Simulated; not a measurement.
**Preparing NbPO5 (P4/n) as a host crystal**

Before any defect goes in: NbPO5 (P4/n) at rest, and how it screens a charge.

Calculated with an electronic-structure code; plane-wave PAW DFPT, PBEsol; dielectric tensors, Born charges and zone-centre modes of the host, in the first sound run; inputs show where later runs differ.

Report form: the programs' logs are mostly left out.

**1. Starting point**

Symmetry: P4/nmm, No. 129, tetragonal system. Conventional cell: a = 6.448 Å, b = 6.448 Å, c = 4.072 Å, α = 90.00°, β = 90.00°, γ = 90.00°. Nb has 5 O at 1.77 to 1.98 Å nearest. Nearest to P lie 4 O at 1.54 Å. O has 1 Nb at 1.77 Å nearest. O has 1 P at 1.54 Å and 1 Nb at 1.98 Å nearest. Farther neighbours and most contacts between anions are not listed. That group holds within 0.01 Å; judged at 0.001 Å it is P4/n (No. 85).

**2. Dielectric tensors of the host**

The response to a uniform electric field gives the electronic dielectric tensor.

Input file eps/input.yaml:

```yaml
crystal:
  lattice:
    - [6.4484897005, 0.0, 0.0]
    - [0.0, 6.4484897005, 0.0]
    - [0.0, 0.0, 4.0720902235]
  atoms:
    - { symbol: Nb, position: [0.5, 0.0, 0.221429405] }
    - { symbol: Nb, position: [0.0, 0.5, 0.778570595] }
    - { symbol: P, position: [0.5, 0.5, 0.5] }
    - { symbol: P, position: [0.0, 0.0, 0.5] }
    - { symbol: O, position: [0.5, 0.0, 0.7870080885] }
    - { symbol: O, position: [0.0, 0.5, 0.2129919115] }
    - { symbol: O, position: [0.0002760645, 0.8049154129, 0.716345768] }
    - { symbol: O, position: [0.9997239355, 0.1950845871, 0.716345768] }
    - { symbol: O, position: [0.6950845871, 0.5002760645, 0.716345768] }
    - { symbol: O, position: [0.3049154129, 0.4997239355, 0.716345768] }
    - { symbol: O, position: [0.4997239355, 0.6950845871, 0.283654232] }
    - { symbol: O, position: [0.5002760645, 0.3049154129, 0.283654232] }
    - { symbol: O, position: [0.8049154129, 0.9997239355, 0.283654232] }
    - { symbol: O, position: [0.1950845871, 0.0002760645, 0.283654232] }
basis:
  ecutwfc: 420
hamiltonian:
  xc: pbesol
kpoints:
  mp_grid: { grid: [4, 4, 6] }
scf:
  occupations: { method: fixed }
  max_iter: 100
phonons:
  method: dfpt
  dielectric: true
  rigid_motions: translations
```

Started as:

```console
> dft run input.yaml --threads 8 --pin off --max-ram 22609MiB --backend cpu --events-out ev --progress --plain --runs-dir out
```

The job ended after 2.6 min (8 threads of Arm Neoverse V2, shared host; peak memory 2.6 GiB).

Electronic dielectric tensor:

```
4.22 0.00 0.00
0.00 4.22 0.00
0.00 0.00 4.07
```

Static dielectric tensor:

```
14.20  0.00  0.00
 0.00 14.20  0.00
 0.00  0.00  7.81
```

The principal values of the electronic dielectric tensor are 4.07, 4.22 and 4.22. The principal values of the static dielectric tensor are 7.81, 14.20 and 14.20.

**3. Primitive cell on a dense mesh**

A dense mesh gives the host's converged energy, against which the supercell's sampling is tested.

This step: plane-wave PAW DFT, PBEsol; single point of the host's primitive cell on a dense mesh.

dense/input.yaml, as its differences from eps/input.yaml of step 2:

```diff
@@ -22,2 +22,3 @@
   ecutwfc: 420
+  xc_grid: 2
 hamiltonian:
@@ -25,9 +26,5 @@
 kpoints:
-  mp_grid: { grid: [4, 4, 6] }
+  mp_grid: { grid: [5, 5, 7] }
 scf:
-  occupations: { method: fixed }
-  max_iter: 100
-phonons:
-  method: dfpt
-  dielectric: true
-  rigid_motions: translations
+  occupations: { method: fermi_dirac, width: 0.01 }
+  max_iter: 80
```

Run time: 2.6 s. Hardware: 8 threads; peak memory 0.85 GiB.

**4. Self-consistent run**

This step: plane-wave PAW DFT, PBEsol; single point of the defect-free supercell, a test of its k-points.

System of this step: NbPO5 (P4/n). The cell holds 56 atoms: 8 Nb, 8 P and 40 O. Its edges and angles: a = 9.120 Å, b = 9.120 Å, c = 8.144 Å, α = 90.0°, β = 90.0°, γ = 90.0°.

Input file pristine.sampling/input.yaml:

```yaml
crystal:
  lattice:
    - [6.4484897005, 6.4484897005, 0.0]
    - [-6.4484897005, 6.4484897005, 0.0]
    - [0.0, 0.0, 8.1441804469]
  atoms:
    - { symbol: Nb, position: [0.25, 0.75, 0.1107147025] }
    - { symbol: Nb, position: [0.75, 0.25, 0.1107147025] }
    - { symbol: Nb, position: [0.25, 0.25, 0.3892852975] }
    - { symbol: Nb, position: [0.75, 0.75, 0.3892852975] }
    - { symbol: P, position: [0.0, 0.5, 0.25] }
    - { symbol: P, position: [0.5, 0.0, 0.25] }
    - { symbol: P, position: [0.0, 0.0, 0.25] }
    - { symbol: P, position: [0.5, 0.5, 0.25] }
[... 44 atom lines left out ...]
    - { symbol: O, position: [0.4023196742, 0.5974042613, 0.641827116] }
    - { symbol: O, position: [0.9023196742, 0.0974042613, 0.641827116] }
    - { symbol: O, position: [0.0976803258, 0.9025957387, 0.641827116] }
    - { symbol: O, position: [0.5976803258, 0.4025957387, 0.641827116] }
basis:
  ecutwfc: 420
  xc_grid: 2
hamiltonian:
  xc: pbesol
kpoints:
  mp_grid: { grid: [1, 1, 1], shift: [0.25, 0.25, 0.25] }
scf:
  occupations: { method: fermi_dirac, width: 0.01 }
  max_iter: 80
```

Run time: 2.3 s. Hardware: 8 threads; peak memory 1.2 GiB; 14 s of CPU time.

Numbers from this step:

| Property | Result |
| --- | --- |
| energy over dense mesh | -7.89e-4 eV/atom |

**5. Defect free supercell relaxed from its symmetric sites**

This cell, the one that will hold the defects, is built from the relaxed host. Its coarser k-points can move the atoms a little, so it is relaxed from the symmetric sites, as the reference for the test of stability.

This step: plane-wave PAW DFT, PBEsol; relaxation of the defect-free supercell from its symmetric sites.

pristine.symmetric/input.yaml, as its differences from pristine.sampling/input.yaml of step 4:

```diff
@@ -72 +72,12 @@
   max_iter: 80
+output:
+  forces: true
+relax:
+  f_tol: 0.01
+  max_steps: 60
+  escape_saddle: false
+checkpoint:
+  write: "../pristine.symmetric.run"
+  compress: false
+  write_wavefunctions: false
+  write_every: 100000
```

It took 9.8 s on 8 threads; peak memory 1.2 GiB; 64 s of CPU time.

Relaxation path:

| step | energy less that of the first step (eV) | largest force component (eV/Å) |
| --- | --- | --- |
| 1 | 0.0000 | 0.0433 |
| 2 | -0.0006 | 0.0422 |
| 3 | -0.0011 | 0.0209 |
| 4 | -0.0012 | 0.0037 |
| 5 | -0.0012 | 0.0037 |

Forces are held to the 8 operations that the run works with; a distortion that breaks them can't arise in this run.

**6. Defect free supercell relaxed from displaced atoms**

This step: plane-wave PAW DFT, PBEsol; relaxation of the defect-free supercell from random displacements, a test of the host's stability.

pristine.rattled/input.yaml, as its differences from pristine.symmetric/input.yaml of step 5:

```diff
@@ -76,6 +76,6 @@
   f_tol: 0.01
-  max_steps: 60
-  escape_saddle: false
+  max_steps: 120
+  random_displacement: { amplitude: 0.08, seed: 2614 }
 checkpoint:
-  write: "../pristine.symmetric.run"
+  write: "../pristine.rattled.run"
   compress: false
```

The job ended after 27 s (8 threads; peak memory 1.3 GiB).

Relaxation path:

| step | energy less that of the first step (eV) | largest force component (eV/Å) |
| --- | --- | --- |
| 1 | 0.0000 | 8.2952 |
| 2 | -4.1900 | 4.7981 |
| 3 | -5.9789 | 0.1147 |
| 4 | -5.9644 | 0.3065 |
| 5 | -5.9868 | 0.0302 |
| 6 | -5.9879 | 0.0080 |

Relaxation step 4 was tried and not accepted.

The relaxation ends 107 meV an atom lower than the displaced start, with a largest force component of 0.0080 eV/Å.

**7. Outcome**

```json
{
 "electronic dielectric constant": "principal values (4.07, 4.22, 4.22)",
 "static dielectric constant": "principal values (7.81, 14.20, 14.20)",
 "gap on the k-mesh of the response run (PBEsol)": "3.28 eV",
 "supercell relaxed in its symmetry less the displaced and relaxed one": "0.000 eV",
 "energy an atom at one point at (¼, ¼, ¼) less that on the dense mesh": "-0.001 eV"
}
```

What this shows: Step 5: First to last step the energy falls by 0.001 eV; the largest move, 0.007 Å, is that of O51 and 7 other atoms alike. Step 6: The energy fell by 5.988 eV from the randomly displaced start; against the sites as typed, O15 ends farthest off, by 0.01 Å, once the mean shift is taken out. The displaced cell ends within 0.01 eV of the symmetric one relaxed in its symmetry, so no lower structure shows in this supercell. The k-mesh can miss the band edges, so this gap is an upper bound at this level. All at zero temperature.

[Logs are printed without paths, hosts, clocks, repeated set-up lines and the standing remarks that a program may print on its own settings, such as how far it seeks lower states.]

[Hosts, paths, dates, database ids (printed as entryN), source tags and the programs' standing remarks are cut or masked in the printed files.]

[Runs of the host that timed out are not shown.]

[For some hosts the program warned that the k-mesh of the response run may be too coarse for force constants and the static dielectric constant; such warnings are not always shown.]
